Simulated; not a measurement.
**Carriers in GaAs**

Aim: where do the bands of GaAs have their extrema, how heavy are electrons and holes, and what Seebeck coefficient follows?

Calculated with an electronic-structure code; DFT LDA, scalar-relativistic, plane waves, PAW.

**What experiment says.**

“Evidence of valence band perturbations in GaAsN/GaAs(001): A combined variable-angle spectroscopic ellipsometry and modulated photoreflectance investigation” (2008, arxiv:0805.2212) reports for GaAs, zincblende, by modulated photoreflectance, low-field lineshape fit (semi-insulating GaAs(001) reference substrate, 300 K): band gap (direct gap E0 at Gamma from PR) 1.418 ± 0.005 eV.

Report form: the programs' logs are mostly left out.

## Step 1: Starting point

Symmetry: F-43m, No. 216, cubic system. The conventional cell has a = 5.654 Å, b = 5.654 Å, c = 5.654 Å, α = 90.00°, β = 90.00°, γ = 90.00°. Nearest to Ga lie 4 As at 2.45 Å. Nearest to As lie 4 Ga at 2.45 Å. Farther neighbours are not listed.

## Step 2: A first look on a coarse mesh

A cheap first run: it tells metal from semiconductor and sets the mesh and the occupations of what follows.

Input file input.yaml:

```yaml
crystal:
  lattice:
    - [0.0, 2.82685, 2.82685]
    - [2.82685, 0.0, 2.82685]
    - [2.82685, 2.82685, 0.0]
  atoms:
    - { symbol: Ga, position: [0.0, 0.0, 0.0] }
    - { symbol: As, position: [0.75, 0.75, 0.75] }
kpoints:
  mp_grid: { grid: [6, 6, 6] }
hamiltonian:
  xc: lda
scf:
  occupations: { method: gaussian, width: 0.1 }
output:
  forces: true
  stress: true
  eigenvalues: true
```

Command:

```
$ dft run input.yaml --threads 16 --pin off --max-ram 61440MiB --backend cuda --events-out ev --progress --plain --runs-dir out
```

Run time: 2.5 s. Hardware: 1 × NVIDIA GB200 with 16 threads of Arm Neoverse V2, shared host; peak memory 1.1 GiB.

This step gave:

| Property | Result |
| --- | --- |
| free energy | -8481.2626 eV |
| energy at zero smearing | -8481.2625 eV |
| pressure | -1.918 GPa |
| energy per atom | -4240.6313 eV |
| volume per atom | 22.59 Å³ |
| VBM k | 0, 0, 0 |
| CBM k | 0, 0, 0 |
| gap on the ground-state mesh | 0.2800 eV |
| direct gap on the ground-state mesh | 0.2800 eV |

The cell starts stretched (-1.9 GPa), and the mesh shows a gap of 0.28 eV.

## Step 3: Relaxing the structure

Band edges move by tens of meV for each per cent of volume, so cell and ions are relaxed before anything is read from the bands.

input.yaml, the sections that differ from step 2:

```yaml
kpoints:
  mp_grid: { grid: [12, 12, 12] }
scf:
  occupations: { method: gaussian, width: 0.01 }
relax:
  adjacent_minimum: "off"
  f_tol: 0.005
  max_steps: 80
  cell: { stress_tol: 0.05 }
# crystal, hamiltonian, output: as in step 2
```

Wall time 3.1 s (1 × NVIDIA GB200 with 16 threads); peak memory 1 GiB; 6.2 s of CPU time.

The steps of the relaxation:

```csv
step,energy less that of the first step (eV),largest force component (eV/Å),pressure (GPa),volume (Å³)
1,0.0000,0.0000,-1.88,45.18
2,-0.0071,0.0000,-0.35,44.19
3,-0.0074,0.0000,0.02,43.97
4*,-0.0072,0.0000,0.02,43.97
```

Relaxation steps marked * repeat the geometry before them on a plane-wave basis chosen anew for their cell, so energy and pressure can jump there.

The run keeps the 24 symmetry operations that it works with, so distortions that break them were not tested.

| conventional cell, symmetrised | before | after | change |
| --- | --- | --- | --- |
| a (Å) | 5.654 | 5.603 | -0.9 % |
| b (Å) | 5.654 | 5.603 | -0.9 % |
| c (Å) | 5.654 | 5.603 | -0.9 % |
| volume (Å³/atom) | 22.59 | 21.98 | -2.7 % |

Final coordinates:

```cif
data_structure
_symmetry_space_group_name_H-M 'P 1'
_symmetry_Int_Tables_number 1
_cell_length_a 3.9618
_cell_length_b 3.9618
_cell_length_c 3.9618
_cell_angle_alpha 60.000
_cell_angle_beta 60.000
_cell_angle_gamma 60.000
_cell_volume 43.97
loop_
_atom_site_label
_atom_site_type_symbol
_atom_site_fract_x
_atom_site_fract_y
_atom_site_fract_z
_atom_site_occupancy
Ga1 Ga 0.00000 0.00000 0.00000 1
As2 As 0.75000 0.75000 0.75000 1
```

Numbers from this step:

| Quantity | Value |
| --- | --- |
| free energy | -8481.2976 eV |
| pressure | 0.01729 GPa |
| energy per atom | -4240.6488 eV |
| volume per atom | 21.98 Å³ |
| gap on the ground-state mesh | 0.4886 eV |
| direct gap on the ground-state mesh | 0.4886 eV |

The relaxation ends with a pressure of 0.02 GPa.

## Step 4: Tighter thresholds

The runs that follow take small differences, which need a base closer to rest than an ordinary relaxation gives.

input.yaml, the sections that differ from step 3:

```yaml
crystal:
  lattice:
    - [0.0, 2.8014017753, 2.8014017753]
    - [2.8014017753, 0.0, 2.8014017753]
    - [2.8014017753, 2.8014017753, 0.0]
  atoms:
    - { symbol: Ga, position: [0.0, 0.0, 0.0] }
    - { symbol: As, position: [0.75, 0.75, 0.75] }
scf:
  occupations: { method: fixed }
relax:
  adjacent_minimum: "off"
  f_tol: 0.001
  max_steps: 60
  cell: { stress_tol: 0.01 }
# kpoints, hamiltonian, output: as in step 3
```

The job ended after 2.8 s (1 × NVIDIA GB200 with 16 threads; peak memory 1 GiB).

Little changed from the start: no atom moved by 0.005 Å and no cell edge by 0.1 %.

This step gave:

| Property | Result |
| --- | --- |
| pressure | 0.003512 GPa |
| volume per atom | 21.99 Å³ |
| gap on the ground-state mesh | 0.4872 eV |
| direct gap on the ground-state mesh | 0.4872 eV |

## Step 5: Band mesh and path

Transport needs the bands over the whole zone. They are solved at fixed density on 16×16×16 points, with empty bands.

Input file input.yaml:

```yaml
crystal:
  lattice:
    - [0.0, 2.8015756274, 2.8015756274]
    - [2.8015756274, 0.0, 2.8015756274]
    - [2.8015756274, 2.8015756274, 0.0]
  atoms:
    - { symbol: Ga, position: [0.0, 0.0, 0.0] }
    - { symbol: As, position: [0.75, 0.75, 0.75] }
kpoints:
  mp_grid: { grid: [12, 12, 12] }
  band_path:
    path:
      - [[0.0, 0.0, 0.0], [0.5, 0.0, 0.5], [0.5, 0.25, 0.75], [0.375, 0.375, 0.75], [0.0, 0.0, 0.0], [0.5, 0.5, 0.5], [0.625, 0.25, 0.625], [0.5, 0.25, 0.75], [0.5, 0.5, 0.5], [0.375, 0.375, 0.75]]
      - [[0.625, 0.25, 0.625], [0.5, 0.0, 0.5]]
    npoints: 8
hamiltonian:
  xc: lda
scf:
  occupations: { method: gaussian, width: 0.01 }
  n_extra_bands: 8
output:
  eigenvalues: true
  boltztrap: { nscf_kmesh: [16, 16, 16] }
checkpoint:
  read: start.run
  write: ck
  compress: false
  write_wavefunctions: false
  write_every: 100000
```

It took 2.5 s on 1 × NVIDIA GB200 with 16 threads; peak memory 1 GiB.

Electronic bands along the path, in eV, zero at the Fermi level of the run; v1 is the highest filled band, c1 the lowest empty one:

| point | v3 | v2 | v1 | c1 | c2 | c3 | c4 |
| --- | --- | --- | --- | --- | --- | --- | --- |
| Γ | -0.24 | -0.24 | -0.24 | 0.24 | 3.45 | 3.45 | 3.45 |
| halfway | -4.42 | -2.00 | -2.00 | 1.63 | 2.97 | 6.40 | 6.40 |
| X | -7.24 | -3.02 | -3.02 | 1.06 | 1.30 | 10.02 | 10.02 |
| halfway | -7.15 | -3.51 | -3.42 | 2.20 | 2.45 | 7.93 | 8.14 |
| W | -7.04 | -3.93 | -3.74 | 4.41 | 4.42 | 5.14 | 5.72 |
| halfway | -7.04 | -4.16 | -3.14 | 2.62 | 4.44 | 6.39 | 6.79 |
| K | -7.05 | -4.27 | -2.59 | 1.60 | 4.36 | 7.73 | 7.88 |
| halfway | -4.92 | -2.80 | -0.95 | 2.43 | 4.47 | 4.55 | 5.35 |
| Γ | -0.24 | -0.24 | -0.24 | 0.24 | 3.45 | 3.45 | 3.45 |
| halfway | -4.50 | -0.95 | -0.95 | 1.15 | 4.34 | 4.34 | 5.70 |
| L | -7.08 | -1.43 | -1.43 | 0.68 | 4.36 | 4.36 | 7.36 |
| halfway | -6.93 | -3.38 | -1.93 | 2.08 | 4.40 | 5.62 | 7.33 |
| U | -7.05 | -4.27 | -2.59 | 1.60 | 4.36 | 7.73 | 7.88 |
| halfway | -7.04 | -4.16 | -3.14 | 2.62 | 4.44 | 6.39 | 6.79 |
| W | -7.04 | -3.93 | -3.74 | 4.41 | 4.42 | 5.14 | 5.72 |
| halfway | -6.91 | -3.60 | -2.26 | 2.76 | 3.84 | 6.13 | 7.46 |
| L | -7.08 | -1.43 | -1.43 | 0.68 | 4.36 | 4.36 | 7.36 |
| halfway | -6.93 | -3.38 | -1.93 | 2.08 | 4.40 | 5.62 | 7.33 |
| K | -7.05 | -4.27 | -2.59 | 1.60 | 4.36 | 7.73 | 7.88 |
| jump to U | -7.05 | -4.27 | -2.59 | 1.60 | 4.36 | 7.73 | 7.88 |
| halfway | -7.19 | -3.58 | -2.91 | 1.27 | 2.23 | 9.02 | 9.25 |
| X | -7.24 | -3.02 | -3.02 | 1.06 | 1.30 | 10.02 | 10.02 |

The path shows a direct gap of 0.49 eV (valence top at Γ, conduction bottom at Γ).

## Step 6: Locating the extrema

An extremum need not lie on a mesh point. Small steps around each candidate give slope and curvature, and a Newton step moves towards the true extremum.

input.yaml, the sections that differ from step 5:

```yaml
kpoints:
  mp_grid: { grid: [12, 12, 12] }
output:
  eigenvalues: true
  eigenstates:
    kpoints:
      - [0.0, 0.4375, 0.4375]
      - [0.0, 0.464563294, 0.464563294]
      - [0.027063294, 0.4375, 0.464563294]
      - [0.027063294, 0.464563294, 0.4375]
      - [0.019136639, 0.456636639, 0.475773277]
      - [-0.019136639, 0.456636639, 0.4375]
      - [0.019136639, 0.475773277, 0.456636639]
      - [-0.019136639, 0.4375, 0.456636639]
      - [0.038273277, 0.456636639, 0.456636639]
      - [0.0, 0.418363361, 0.456636639]
      - [0.0, 0.410436706, 0.410436706]
      - [-0.027063294, 0.4375, 0.410436706]
      - [-0.027063294, 0.410436706, 0.4375]
      - [-0.019136639, 0.418363361, 0.399226723]
      - [0.019136639, 0.418363361, 0.4375]
      - [-0.019136639, 0.399226723, 0.418363361]
      - [0.019136639, 0.4375, 0.418363361]
      - [-0.038273277, 0.418363361, 0.418363361]
      - [0.0, 0.456636639, 0.418363361]
# crystal, hamiltonian, scf, checkpoint: as in step 5
```

Elapsed: 2.2 s, on 1 × NVIDIA GB200 with 16 threads; peak memory 1.1 GiB.

## Step 7: Search between mesh points

input.yaml, the sections that differ from step 6:

```yaml
output:
  eigenvalues: true
  eigenstates:
    kpoints:
      - [0.0, 0.433232974, 0.433232974]
      - [0.0, 0.442254072, 0.442254072]
      - [0.009021098, 0.433232974, 0.442254072]
      - [0.009021098, 0.442254072, 0.433232974]
      - [0.00637888, 0.439611854, 0.445990733]
      - [-0.00637888, 0.439611854, 0.433232974]
      - [0.00637888, 0.445990733, 0.439611854]
      - [-0.00637888, 0.433232974, 0.439611854]
      - [0.012757759, 0.439611854, 0.439611854]
      - [0.0, 0.426854095, 0.439611854]
      - [0.0, 0.424211876, 0.424211876]
      - [-0.009021098, 0.433232974, 0.424211876]
      - [-0.009021098, 0.424211876, 0.433232974]
      - [-0.00637888, 0.426854095, 0.420475215]
      - [0.00637888, 0.426854095, 0.433232974]
      - [-0.00637888, 0.420475215, 0.426854095]
      - [0.00637888, 0.433232974, 0.426854095]
      - [-0.012757759, 0.426854095, 0.426854095]
      - [0.0, 0.439611854, 0.426854095]
# crystal, kpoints, hamiltonian, scf, checkpoint: as in step 6
```

It took 2.3 s on 1 × NVIDIA GB200 with 16 threads; peak memory 1 GiB; 2.6 s of CPU time.

## Step 8: Effective masses

Central differences along 13 directions give the curvature at each extremum. Two step lengths are used, which the caption names.

input.yaml, the sections that differ from step 7:

```yaml
output:
  eigenvalues: true
  eigenstates:
    kpoints:
      - [0.0, 0.0, 0.0]
      - [0.0, 0.003567077, 0.003567077]
      - [0.003567077, 0.0, 0.003567077]
      - [0.003567077, 0.003567077, 0.0]
      - [0.002522304, 0.002522304, 0.005044608]
      - [-0.002522304, 0.002522304, 0.0]
      - [0.002522304, 0.005044608, 0.002522304]
      - [-0.002522304, 0.0, 0.002522304]
      [... 204 more points cut here ...]
# crystal, kpoints, hamiltonian, scf, checkpoint: as in step 7
```

Wall time 1.6 s (1 × NVIDIA GB200 with 16 threads); peak memory 1 GiB.

Numbers from this step:

* gap: 0.4872 eV
* least direct gap at the extrema: 0.4872 eV

Principal masses from central differences at 0.008 and 0.03 1/Å; none where several bands meet, where no mass tensor could be fitted or where the gap at the point is too small for a parabola. Band extrema:

```csv
band,point,k1,k2,k3,valleys in the zone,degeneracy,E - E_VBM (eV),direct gap there (eV),m1 (m_e),m2 (m_e),m3 (m_e),DOS mass of one valley (m_e),conductivity mass (m_e),non-parabolicity (1/eV)
conduction,"(0,0,0)",0,0,0,1,1,0.4872,0.4872,0.0282,0.0282,0.0282,0.0282,0.0282,2
conduction,"(0,0,-0.5)",0,0,-0.5,4,1,0.9237,2.109,0.0985,0.0985,1.73,0.256,0.144,0.46
conduction,"(0,0.43,0.43)",0,0.4313,0.4313,6,1,1.266,3.964,0.213,0.213,1.18,0.376,0.292,-
valence,"(0,0,0)",0,0,0,1,3,0,0.4872,-,-,-,-,-,-
```

Cartesian directions of the cell. Directional masses, by row:

```
      band          point  branch from the edge  offset from the edge (eV)  m along 100 (m_e)  m along 010 (m_e)  m along 001 (m_e)  m along 110 (m_e)  m along 101 (m_e)  m along 011 (m_e)  m along 111 (m_e)
conduction        (0,0,0)                     1                          0             0.0282             0.0282             0.0282             0.0282             0.0282             0.0282             0.0283
conduction     (0,0,-0.5)                     1                          0              0.144              0.144              0.144              0.265             0.0985             0.0985               0.11
conduction  (0,0.43,0.43)                     1                          0               1.17              0.213              0.213               0.36               0.36              0.213              0.293
   valence        (0,0,0)                     1                          0              0.331              0.331              0.331                2.4                2.4                2.4              0.781
   valence        (0,0,0)                     2                          0              0.331              0.331              0.331              0.331              0.331              0.331              0.781
   valence        (0,0,0)                     3                          0             0.0281             0.0281             0.0281             0.0262             0.0262             0.0262             0.0257
```

The refined gap is 0.487 eV, within a few meV of the value on the ground-state mesh. The valence top is threefold here, which spin–orbit coupling would split.

(Continued in part 2 of 2.)

[Launcher and loader lines and one remark on files are left out of these logs.]

[Logs are printed without paths, hosts, clocks, repeated set-up lines and the standing remarks that a program may print on its own settings, such as how far it seeks lower states.]

[Hosts, paths, dates, database ids (printed as entryN), source tags and the programs' standing remarks are cut or masked in the printed files.]
